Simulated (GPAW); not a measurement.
# Quasiparticle gap of PbI2 (P-3m1) in GPAW

Wanted: ground state, empty states, screening and self-energy for PbI2 (P-3m1).

Main program and level: GPAW 26.7.0; PBE and many-body steps on it, plane waves.

## 1. Starting point

It takes space group P-3m1 (No. 164, trigonal). Conventional cell: a = 4.555 Å, b = 4.555 Å, c = 6.977 Å, α = 90.00°, β = 90.00°, γ = 120.00°. Nearest to Pb lie 6 I at 3.21 Å. Nearest to I lie 3 Pb at 3.21 Å. Farther neighbours and most contacts between anions are not listed.

The cell and positions come from the Crystallography Open Database and are kept as given unless a step says otherwise. Spin-orbit coupling is left out unless a step names it.

## 2. Ground state

This step: GPAW 26.7.0; DFT, PBE, plane waves, PAW.

The ground-state density comes first.

The input, run.py:

```python
import json
import numpy as np
from gpaw.mpi import world
from ase import Atoms
from gpaw import GPAW, PW, FermiDirac

atoms = Atoms(['Pb', 'I', 'I'],
    cell=[[4.5550000000, 0.0000000000, 0.0000000000],
      [-2.2775000000, 3.9447457142, 0.0000000000],
      [0.0000000000, 0.0000000000, 6.9770000000]],
    scaled_positions=[[0.0000000000, 0.0000000000, 0.0000000000],
      [0.3333333333, 0.6666666667, 0.2650000000],
      [0.6666666667, 0.3333333333, 0.7350000000]],
    pbc=(True, True, True))
calc = GPAW(mode=PW(450),
    xc='PBE',
    kpts={'size': (6, 6, 4), 'gamma': True},
    occupations=FermiDirac(0.001),
    nbands=-7,
    convergence={'density': 1e-6, 'bands': -3},
    maxiter=100,
    txt='gs.txt')
atoms.calc = calc
res = {'energy': atoms.get_potential_energy()}
kpts = calc.get_ibz_k_points()
res['kpts'] = kpts
res['eigenvalues'] = [calc.get_eigenvalues(kpt=k) for k in range(len(kpts))]
res['n_electrons'] = calc.get_number_of_electrons()
calc.write('gs.gpw')

if world.rank == 0:
    with open('result.json', 'w') as f:
        json.dump(res, f, default=lambda x: x.tolist())
```

Command:

```bash
$ mpirun -n 4 gpaw python run.py
```

Numbers of over 12 decimals in the logs are rounded to 6 here.

The log of the run:

```text
__  _  _
 | _ |_)|_||  |
 |__||  | ||/\| - 26.7.0

Input parameters:
  mode=PW(ecut=450.000000),
  convergence={'density': 1e-06, 'bands': -3},
  kpts=MonkhorstPack(size=(6, 6, 4), gamma=True),
  maxiter=100,
  nbands=-7,
  occupations=Occupations(name='fermi-dirac', width=0.001, fixmagmom=False),
  xc=XC(name='PBE')
  [... matrices ...]
Diagonalizing LCAO Hamiltonian
Converting LCAO to pw mode

             I

         I

       Pb

Atoms  # Å, Bohr magnetons
|   | symbol |         x |        y |        z |    initial magnetic moments |
| 0 |     Pb |  0.000000 | 0.000000 | 0.000000 | ( 0.0000,  0.0000,  0.0000) |
| 1 |      I | -0.000000 | 2.629830 | 1.848905 | ( 0.0000,  0.0000,  0.0000) |
| 2 |      I |  2.277500 | 1.314915 | 5.128095 | ( 0.0000,  0.0000,  0.0000) |

Unit cell  # Å
| periodic |         x |        y |        z |  lengths |     angles |
|      yes |  4.555000 | 0.000000 | 0.000000 | 4.555000 |  90.000000 |
|      yes | -2.277500 | 3.944746 | 0.000000 | 4.555000 |  90.000000 |
|      yes |  0.000000 | 0.000000 | 6.977000 | 6.977000 | 120.000000 |

Number of symmetries: 12
Symmetry operations  # r_c * U_cc + t_c -> r_c
|    | kind |            matrix            |
|  0 |  σ   |  1, 1, 0,  0,-1, 0,  0, 0, 1 |
|  1 |  S6  |  1, 1, 0, -1, 0, 0,  0, 0,-1 |
|  2 |  E   |  1, 0, 0,  0, 1, 0,  0, 0, 1 |
|  3 |  C2  |  1, 0, 0, -1,-1, 0,  0, 0,-1 |
|  4 |  C2  |  0, 1, 0,  1, 0, 0,  0, 0,-1 |
|  5 |  C3  |  0, 1, 0, -1,-1, 0,  0, 0, 1 |
|  6 |  S6  |  0,-1, 0,  1, 1, 0,  0, 0,-1 |
|  7 |  σ   |  0,-1, 0, -1, 0, 0,  0, 0, 1 |
|  8 |  σ   | -1, 0, 0,  1, 1, 0,  0, 0, 1 |
|  9 |  i   | -1, 0, 0,  0,-1, 0,  0, 0,-1 |
| 10 |  C3  | -1,-1, 0,  1, 0, 0,  0, 0, 1 |
| 11 |  C2  | -1,-1, 0,  0, 1, 0,  0, 0,-1 |

BZ-sampling:
  Number of BZ points: 144
  Number of IBZ points: 24

  Monkhorst-Pack size: [6, 6, 4]
  Monkhorst-Pack shift: [0.083333, 0.083333, 0.125]

K-points  # in reciprocal-cell coordinates
|     |                                coordinates |     weight |
|   0 | (  0.00000000,   0.00000000,   0.00000000) | 0.00694444 |
|   1 | (  0.00000000,   0.00000000,   0.25000000) | 0.01388889 |
|   2 | (  0.00000000,   0.00000000,   0.50000000) | 0.00694444 |
|   3 | (  0.16666667,   0.00000000,  -0.25000000) | 0.04166667 |
|   4 | (  0.16666667,   0.00000000,   0.00000000) | 0.04166667 |
|   5 | (  0.16666667,   0.00000000,   0.25000000) | 0.04166667 |
|   6 | (  0.16666667,   0.00000000,   0.50000000) | 0.04166667 |
|   7 | (  0.33333333,  -0.16666667,   0.00000000) | 0.04166667 |
|   8 | (  0.33333333,  -0.16666667,   0.25000000) | 0.08333333 |
|   9 | (  0.33333333,  -0.16666667,   0.50000000) | 0.04166667 |
| ... |                                            |            |
|  23 | (  0.50000000,   0.50000000,   0.50000000) | 0.02083333 |

Plane wave coefficients: 2742
Cutoff: 450.000000 eV

Spin-components: 1 (collinear spins)
Bands:           21
Projectors:      16
Spin-degeneracy: 2
Datatype:        complex128

  Storage: CPU
  Wave functions: 21_635_712 bytes (5_408_928 per core)
  Projectors: 23_696_256 bytes (5_924_064 per core)
  [... matrices ...]
Parallelization:
  kpt:    4
  domain: 1
  band:   1

Density:
  Valence electrons: 28.0
  Components: 1
  Grid points: [24 24 35]
  Charge: 0.0  # |e|

Potential:
  Grid points: [24 24 35]

species:
  Pb:
    name:    Lead
    Z:       82.0
    valence: 14
    core:    68
    charge:  0.0  # [|e|]
    compensation charges:
      type: gauss
      rc: 0.38  # [Å]
      lmax: 2
    cutoffs:
      filter: 2.36  # [Å]
      core: 2.43  # [Å]
    projectors
    | kind |    occ | energy [eV] | rcut [Å] |
    |   6s |  2.000 |     -11.969 |    1.259 |
    |   6p |  2.000 |      -3.506 |    1.275 |
    |   5d | 10.000 |     -21.211 |    1.217 |
    |    s |        |      15.243 |    1.259 |
    |    p |        |      23.705 |    1.275 |
    |    d |        |       6.001 |    1.217 |

    Using partial waves for Pb as LCAO basis

  I:
    name:    Iodine
    Z:       53.0
    valence: 7
    core:    46
    charge:  0.0  # [|e|]
    compensation charges:
      type: gauss
      rc: 0.37  # [Å]
      lmax: 2
    cutoffs:
      filter: 2.06  # [Å]
      core: 2.90  # [Å]
    projectors
    | kind |    occ | energy [eV] | rcut [Å] |
    |   5s |  2.000 |     -17.382 |    1.164 |
    |   5p |  5.000 |      -7.088 |    1.164 |
    |    s |        |       9.829 |    1.164 |
    |    p |        |      20.123 |    1.164 |
    |    d |        |       0.000 |    1.164 |

    Using partial waves for I as LCAO basis

Reference energy: -954356.054697  # eV

eigensolver:
  PPCG
  Converge bands: -3
  niter=2

density mixing:
  MSR1-Mixer
  Pratt-step length: 0.05
  Maximum mixing coefficient: 0.75
  Old densities: 10
  SVD Regularization: 0.005
  Good broyden scale: 1.0
  Trust region scale: 1.0
  Backstep threshold: 4.0
  History deletion threshold: 6.0
  Fourier metric: weight=20.0, sigma=0.015

occupation numbers:
  Fermi-Dirac:
    width: 0.0010  # eV

poisson solver:
  ecut: 3600.000000  # eV

xc functional:
  name: PBE with 2 nearest neighbor stencil

Initialization done in: 0.994 s

convergence criteria:
- Maximum integral of absolute [dens]ity change: 1e-06 electrons / valence electron
- Maximum [total energy] change in last 3 cyles: 0.0005 eV / valence electron
- Maximum integral of absolute [eigenst]ate change: 4e-08 eV^2 / valence electron
maximum number of iterations: 100

SCF iterations
|iter     |     time |      energy | eigst |  dens |
|iter:   1|  |   -8.882333 | +1.17 |       |
|iter:   2|  |   -8.840514 | -0.12 | -1.37 |
|iter:   3|  |   -8.720081 | -0.98 | -1.42 |
|iter:   4|  |   -8.721297 | -2.60 | -1.91 |
|iter:   5|  |   -8.722310c| -3.95 | -2.39 |
|iter:   6|  |   -8.722326c| -5.30 | -3.36 |
|iter:   7|  |   -8.722328c| -6.46 | -3.82 |
|iter:   8|  |   -8.722329c| -7.25 | -4.21 |
|iter:   9|  |   -8.722329c| -7.58c| -4.69 |
|iter:  10|  |   -8.722329c| -8.27c| -5.61 |
|iter:  11|  |   -8.722329c| -8.61c| -6.13c|

Converged in 11 steps
SCF loop duration: 6.698 s (0.609 s/step)
Energy contributions relative to reference atoms: (reference = -954356.054697)
  [... matrices ...]
Energy contributions:
  Kinetic:          24.680389
  Coulomb:         -24.802916
  Zero:             -0.041166
  External:          0.000000
  Xc:               -8.558636
  Entropy:          -0.000000
  Spinorbit:         0.000000
  ----------------------------
  Free energy:      -8.722329
  Extrapolated:     -8.722329

dipole moment: (-9.638338, -16.694090, -29.526534)  # |e|*Ang

Fermi level: 4.027
Eigenvalues  # (at kpt = [0.000, 0.000, 0.000])
| band index |      eig [eV] | occ [0-2] |
|          0 |       -13.407 |     2.000 |
|        ... |               |           |
|          6 |        -8.756 |     2.000 |
|          7 |        -4.129 |     2.000 |
|          8 |         1.559 |     2.000 |
|          9 |         1.665 |     2.000 |
|         10 |         1.665 |     2.000 |
|         11 |         1.761 |     2.000 |
|         12 |         1.761 |     2.000 |
|         13 |         1.986 |     2.000 |
|         14 |         5.152 |     0.000 |
|         15 |         6.051 |     0.000 |
|         16 |         6.051 |     0.000 |
|         17 |         9.149 |     0.000 |
|         18 |        10.217 |     0.000 |
|         19 |        10.615 |     0.000 |
|         20 |        10.645 |     0.000 |

Gap: 2.196 eV
Transition (v -> c):
  (s=0, k=2, n=13, [0.00, 0.00, 0.50]) -> (s=0, k=2, n=14, [0.00, 0.00, 0.50])
No difference between direct/indirect transitions
# Writing to gs.gpw (mode='')
  [... matrices ...]
```

Wall time 9.5 s (4 MPI ranks of Arm Neoverse V1, shared host); peak memory 0.7 GiB.

This step gave:

```
total energy               : -8.722 eV
gap                        : 2.196 eV
k of the valence top       : 0, 0, 0.5
k of the conduction bottom : 0, 0, 0.5
least direct gap           : 2.196 eV
```

The gap is direct, at (0.000, 0.000, 0.500).

## 3. Bands along the symmetry lines

The cheap functional maps the bands first; the places of the edges decide which points the dearer methods must see.

The input, run.py:

```python
import json
import numpy as np
from gpaw.mpi import world
from gpaw import GPAW

path = [[0.000000, 0.000000, 0.000000],
    [0.062500, 0.000000, 0.000000],
    [0.125000, 0.000000, 0.000000],
    [0.187500, 0.000000, 0.000000],
    [0.250000, 0.000000, 0.000000],
    [0.312500, 0.000000, 0.000000],
    [0.375000, 0.000000, 0.000000],
    [0.437500, 0.000000, 0.000000],
    [0.500000, 0.000000, 0.000000],
    [0.479167, 0.041667, 0.000000],
    [0.458333, 0.083333, 0.000000],
    [0.437500, 0.125000, 0.000000],
    [0.416667, 0.166667, 0.000000],
    [0.395833, 0.208333, 0.000000],
    [0.375000, 0.250000, 0.000000],
    [0.354167, 0.291667, 0.000000],
    [0.333333, 0.333333, 0.000000],
    [0.291667, 0.291667, 0.000000],
    [0.250000, 0.250000, 0.000000],
    [0.208333, 0.208333, 0.000000],
    [0.166667, 0.166667, 0.000000],
    [0.125000, 0.125000, 0.000000],
    [0.083333, 0.083333, 0.000000],
    [0.041667, 0.041667, 0.000000],
    [0.000000, 0.000000, 0.000000],
    [0.000000, 0.000000, 0.062500],
    [0.000000, 0.000000, 0.125000],
    [0.000000, 0.000000, 0.187500],
    [0.000000, 0.000000, 0.250000],
    [0.000000, 0.000000, 0.312500],
    [0.000000, 0.000000, 0.375000],
    [0.000000, 0.000000, 0.437500],
    [0.000000, 0.000000, 0.500000],
    [0.062500, 0.000000, 0.500000],
    [0.125000, 0.000000, 0.500000],
    [0.187500, 0.000000, 0.500000],
    [0.250000, 0.000000, 0.500000],
    [0.312500, 0.000000, 0.500000],
    [0.375000, 0.000000, 0.500000],
    [0.437500, 0.000000, 0.500000],
    [0.500000, 0.000000, 0.500000],
    [0.479167, 0.041667, 0.500000],
    [0.458333, 0.083333, 0.500000],
    [0.437500, 0.125000, 0.500000],
    [0.416667, 0.166667, 0.500000],
    [0.395833, 0.208333, 0.500000],
    [0.375000, 0.250000, 0.500000],
    [0.354167, 0.291667, 0.500000],
    [0.333333, 0.333333, 0.500000],
    [0.291667, 0.291667, 0.500000],
    [0.250000, 0.250000, 0.500000],
    [0.208333, 0.208333, 0.500000],
    [0.166667, 0.166667, 0.500000],
    [0.125000, 0.125000, 0.500000],
    [0.083333, 0.083333, 0.500000],
    [0.041667, 0.041667, 0.500000],
    [0.000000, 0.000000, 0.500000],
    [0.500000, 0.000000, 0.500000],
    [0.500000, 0.000000, 0.437500],
    [0.500000, 0.000000, 0.375000],
    [0.500000, 0.000000, 0.312500],
    [0.500000, 0.000000, 0.250000],
    [0.500000, 0.000000, 0.187500],
    [0.500000, 0.000000, 0.125000],
    [0.500000, 0.000000, 0.062500],
    [0.500000, -0.000000, 0.000000],
    [0.333333, 0.333333, 0.500000],
    [0.333333, 0.333333, 0.437500],
    [0.333333, 0.333333, 0.375000],
    [0.333333, 0.333333, 0.312500],
    [0.333333, 0.333333, 0.250000],
    [0.333333, 0.333333, 0.187500],
    [0.333333, 0.333333, 0.125000],
    [0.333333, 0.333333, 0.062500],
    [0.333333, 0.333333, 0.000000]]
calc = GPAW('gs.gpw').fixed_density(kpts=path,
    symmetry='off',
    nbands=24,
    convergence={'bands': 20},
    txt='bands.txt')
res = {}
kpts = calc.get_ibz_k_points()
res['kpts'] = kpts
res['eigenvalues'] = [calc.get_eigenvalues(kpt=k) for k in range(len(kpts))]
res['n_electrons'] = calc.get_number_of_electrons()

if world.rank == 0:
    with open('result.json', 'w') as f:
        json.dump(res, f, default=lambda x: x.tolist())
```

Command:

```bash
$ mpirun -n 4 gpaw python run.py
```

The log of the run:

```text
Diagonalizing LCAO Hamiltonian
Converting LCAO to pw mode
convergence criteria:
- Maximum integral of absolute [eigenst]ate change: 4e-08 eV^2 / valence electron
maximum number of iterations: 100

SCF iterations
|iter     |     time |      energy | eigst |  dens |
|iter:   1|  |             | +1.64 |       |
|iter:   2|  |             | +0.45 |       |
|iter:   3|  |             | -0.31 |       |
[...]
|iter:  10|  |             | -6.56 |       |
|iter:  11|  |             | -7.31 |       |
|iter:  12|  |             | -7.75c|       |
SCF steps: 12
  __  _  _
 | _ |_)|_||  |
 |__||  | ||/\| - 26.7.0

Input parameters:
  mode=PW(ecut=450.000000),
  convergence={'bands': 20},
  gpts=array([24, 24, 35]),
  kpts=KPoints(kpts=array([[ 0.      ,  0.      ,  0.      ],
         [ 0.0625  ,  0.      ,  0.      ],
         [ 0.125   ,  0.      ,  0.      ],
         [ 0.1875  ,  0.      ,  0.      ],
[...]
[ 0.479167,  0.041667,  0.      ],
         [ 0.458333,  0.083333,  0.      ],
[...]
[ 0.416667,  0.166667,  0.      ],
[...]
[ 0.5     ,  0.      ,  0.0625  ],
         [ 0.5     , -0.      ,  0.      ],
[...]
[ 0.333333,  0.333333,  0.125   ],
         [ 0.333333,  0.333333,  0.0625  ],
         [ 0.333333,  0.333333,  0.      ]])),
  maxiter=100,
  nbands=24,
  occupations=Occupations(name='fermi-dirac', width=0.001, fixmagmom=False),
  parallel={},
  symmetry=Symmetry(point_group=False, time_reversal=False),
  xc=XC(name='PBE')
  [... matrices ...]
timing:  # [seconds]
  Total: 0.028  # ━━━━━━━━━━━━━━━━━━━━━━━━━━━━━━━━━━━━━━━━━━━━━━━━━━━━━━━━━━━
```

The job ended after 25 s (4 MPI ranks; peak memory 0.83 GiB; 1.7 min of CPU time).

This step gave:

```
gap                        : 2.196 eV
k of the valence top       : 0, 0, 0.5
k of the conduction bottom : 0, 0, 0.5
least direct gap           : 2.196 eV
```

The gap is 2.196 eV, as in the run before at this level.

The electronic bands at the labelled points (eV, zero at the top of the highest filled band):

| point | band 11 | band 12 | band 13 | band 14 | band 15 | band 16 | band 17 | band 18 |
| --- | --- | --- | --- | --- | --- | --- | --- | --- |
| Γ | -1.05 | -0.96 | -0.96 | -0.73 | 2.43 | 3.33 | 3.33 | 6.43 |
| halfway | -1.74 | -0.78 | -0.75 | -0.23 | 2.81 | 3.60 | 3.72 | 5.84 |
| M | -2.12 | -1.59 | -0.80 | -0.39 | 2.84 | 3.67 | 4.72 | 5.07 |
| halfway | -2.32 | -1.52 | -1.33 | -0.51 | 3.57 | 3.93 | 4.66 | 5.54 |
| K | -2.35 | -1.64 | -1.64 | -0.70 | 4.29 | 4.29 | 4.56 | 6.41 |
| halfway | -1.41 | -1.34 | -0.76 | -0.27 | 3.31 | 3.50 | 3.82 | 6.13 |
| Γ | -1.05 | -0.96 | -0.96 | -0.73 | 2.43 | 3.33 | 3.33 | 6.43 |
| halfway | -1.14 | -0.85 | -0.85 | -0.27 | 2.32 | 3.24 | 3.24 | 6.53 |
| A | -1.19 | -0.78 | -0.78 | 0.00 | 2.20 | 3.14 | 3.14 | 6.42 |
| halfway | -1.58 | -1.37 | -1.00 | -0.44 | 3.13 | 3.75 | 3.99 | 6.07 |
| L | -1.76 | -1.36 | -1.17 | -0.67 | 3.21 | 3.71 | 4.13 | 5.80 |
| halfway | -2.23 | -0.95 | -0.87 | -0.39 | 3.35 | 3.66 | 3.94 | 6.35 |
| H | -2.70 | -0.79 | -0.79 | -0.08 | 3.35 | 3.35 | 4.14 | 7.05 |
| halfway | -1.80 | -1.21 | -1.09 | -0.22 | 3.15 | 3.86 | 4.03 | 6.16 |
| A | -1.19 | -0.78 | -0.78 | 0.00 | 2.20 | 3.14 | 3.14 | 6.42 |
| jump to L | -1.76 | -1.36 | -1.17 | -0.67 | 3.21 | 3.71 | 4.13 | 5.80 |
| halfway | -2.03 | -1.15 | -0.97 | -0.74 | 3.08 | 3.90 | 4.14 | 5.42 |
| M | -2.12 | -1.59 | -0.80 | -0.39 | 2.84 | 3.67 | 4.72 | 5.07 |
| jump to H | -2.70 | -0.79 | -0.79 | -0.08 | 3.35 | 3.35 | 4.14 | 7.05 |
| halfway | -2.55 | -1.18 | -1.18 | -0.38 | 3.80 | 3.80 | 4.35 | 6.64 |
| K | -2.35 | -1.64 | -1.64 | -0.70 | 4.29 | 4.29 | 4.56 | 6.41 |

## 4. Empty states on the mesh, 3×3×4 mesh, 294 bands

The sums over transitions need many empty states on a uniform mesh; this step solves for them.

The input, run.py:

```python
import json
import numpy as np
from gpaw.mpi import world
from gpaw import GPAW

calc = GPAW('gs.gpw').fixed_density(kpts={'size': (3, 3, 4), 'gamma': True},
    parallel={'domain': 1, 'band': 1},
    txt='nscf.txt')
calc.diagonalize_full_hamiltonian(nbands=294)
calc.write('full.gpw', mode='all')
res = {}
kpts = calc.get_ibz_k_points()
res['kpts'] = kpts
res['eigenvalues'] = [calc.get_eigenvalues(kpt=k) for k in range(len(kpts))]
res['n_electrons'] = calc.get_number_of_electrons()

if world.rank == 0:
    with open('result.json', 'w') as f:
        json.dump(res, f, default=lambda x: x.tolist())
```

Command:

```bash
$ mpirun -n 4 gpaw python run.py
```

The log of the run:

```text
Diagonalizing LCAO Hamiltonian
Converting LCAO to pw mode
convergence criteria:
- Maximum integral of absolute [eigenst]ate change: 4e-08 eV^2 / valence electron
maximum number of iterations: 100

SCF iterations
|iter     |     time |      energy | eigst |  dens |
|iter:   1|  |             | +1.09 |       |
|iter:   2|  |             | -0.02 |       |
|iter:   3|  |             | -1.21 |       |
[...]
|iter:   9|  |             | -6.43 |       |
|iter:  10|  |             | -7.19 |       |
|iter:  11|  |             | -7.81c|       |
SCF steps: 11
  __  _  _
 | _ |_)|_||  |
 |__||  | ||/\| - 26.7.0

Input parameters:
  mode=PW(ecut=450.000000),
  convergence={'density': 1e-06, 'bands': -3},
  gpts=array([24, 24, 35]),
  kpts=MonkhorstPack(size=(3, 3, 4), gamma=True),
  maxiter=100,
  nbands=21,
  occupations=Occupations(name='fermi-dirac', width=0.001, fixmagmom=False),
  parallel={'domain': 1, 'band': 1},
  xc=XC(name='PBE')
Matrix size: 2712x2712
# Writing to full.gpw (mode='all')
  [... matrices ...]

timing:  # [seconds]
  Total: 64.135  # ━━━━━━━━━━━━━━━━━━━━━━━━━━━━━━━━━━━━━━━━━━━━━━━━━━━━━━━━━━
```

The job ended after 70 s (4 MPI ranks; peak memory 3 GiB).

Numbers from this step:

```yaml
gap: 2.196 eV
k_of_the_valence_top: 0, 0, 0.5
k_of_the_conduction_bottom: 0, 0, 0.5
least_direct_gap: 2.196 eV
k_points_computed: 10
lowest_point_of_the_top_converged_band_above_the_valence_top: 91.7737 eV
```

On this mesh the gap is 2.196 eV.

(Part 1 of 2 ends here.)

[Paths, hosts, dates, memory and timing lines, banners, echoed tables and standing remarks are left out of the program output.]

[Logs are printed without paths, hosts, clocks, repeated set-up lines and the standing remarks that a program may print on its own settings, such as how far it seeks lower states.]

[Runs of the session that timed out or met a known fault of the program may be left out.]

[Hosts, paths, dates, database ids (printed as entryN), source tags and the programs' standing remarks are cut or masked in the printed files.]
